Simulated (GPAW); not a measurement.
Records of electronic-structure calculations.

```cif
data_tepb
_symmetry_space_group_name_H-M 'Fm-3m'
_symmetry_Int_Tables_number 225
_cell_length_a 6.4620
_cell_length_b 6.4620
_cell_length_c 6.4620
_cell_angle_alpha 90.000
_cell_angle_beta 90.000
_cell_angle_gamma 90.000
_cell_volume 269.84
loop_
_atom_site_label
_atom_site_type_symbol
_atom_site_symmetry_multiplicity
_atom_site_Wyckoff_symbol
_atom_site_fract_x
_atom_site_fract_y
_atom_site_fract_z
_atom_site_occupancy
Pb1 Pb 4 a 0.00000 0.00000 0.00000 1
Te1 Te 4 b 0.50000 0.00000 0.00000 1
_calc_subject 'How TePb absorbs and reflects light'
_calc_method 'DFT, PBE, plane-wave PAW (GPAW data sets), scalar-relativistic, RPA, optical limit'
_calc_program 'GPAW 26.7.0'
_calc_settings 'response mesh 9×9×9, line width 0.15 eV, local field cutoff 50 eV, cutoff 500 eV, RPA kernel'
_calc_cost '1 run, 8 s in all on 1 thread of Arm Neoverse V2, shared host (the runs of this entry)'
_calc_notes 'Excitons and phonon-assisted transitions are missing; PBE gaps are as a rule too small, which pulls the onset down and ε∞ up, while the missing spin-orbit coupling works the other way with such heavy atoms.'
_calc_electronic_dielectric_constant_eps_infinity_mean_over_x_y_and_z_by_symmetry_where_fewer_were_run_rpa '27.0'
_calc_main_peak_of_im_epsilon_first_axis '1.91 eV'
```

[Machine, clock and banner lines and Python warnings are left out of the logs.]

[Logs are printed without paths, hosts, clocks, repeated set-up lines and the standing remarks that a program may print on its own settings, such as how far it seeks lower states.]

[Hosts, paths, dates, database ids (printed as entryN), source tags and the programs' standing remarks are cut or masked in the printed files.]
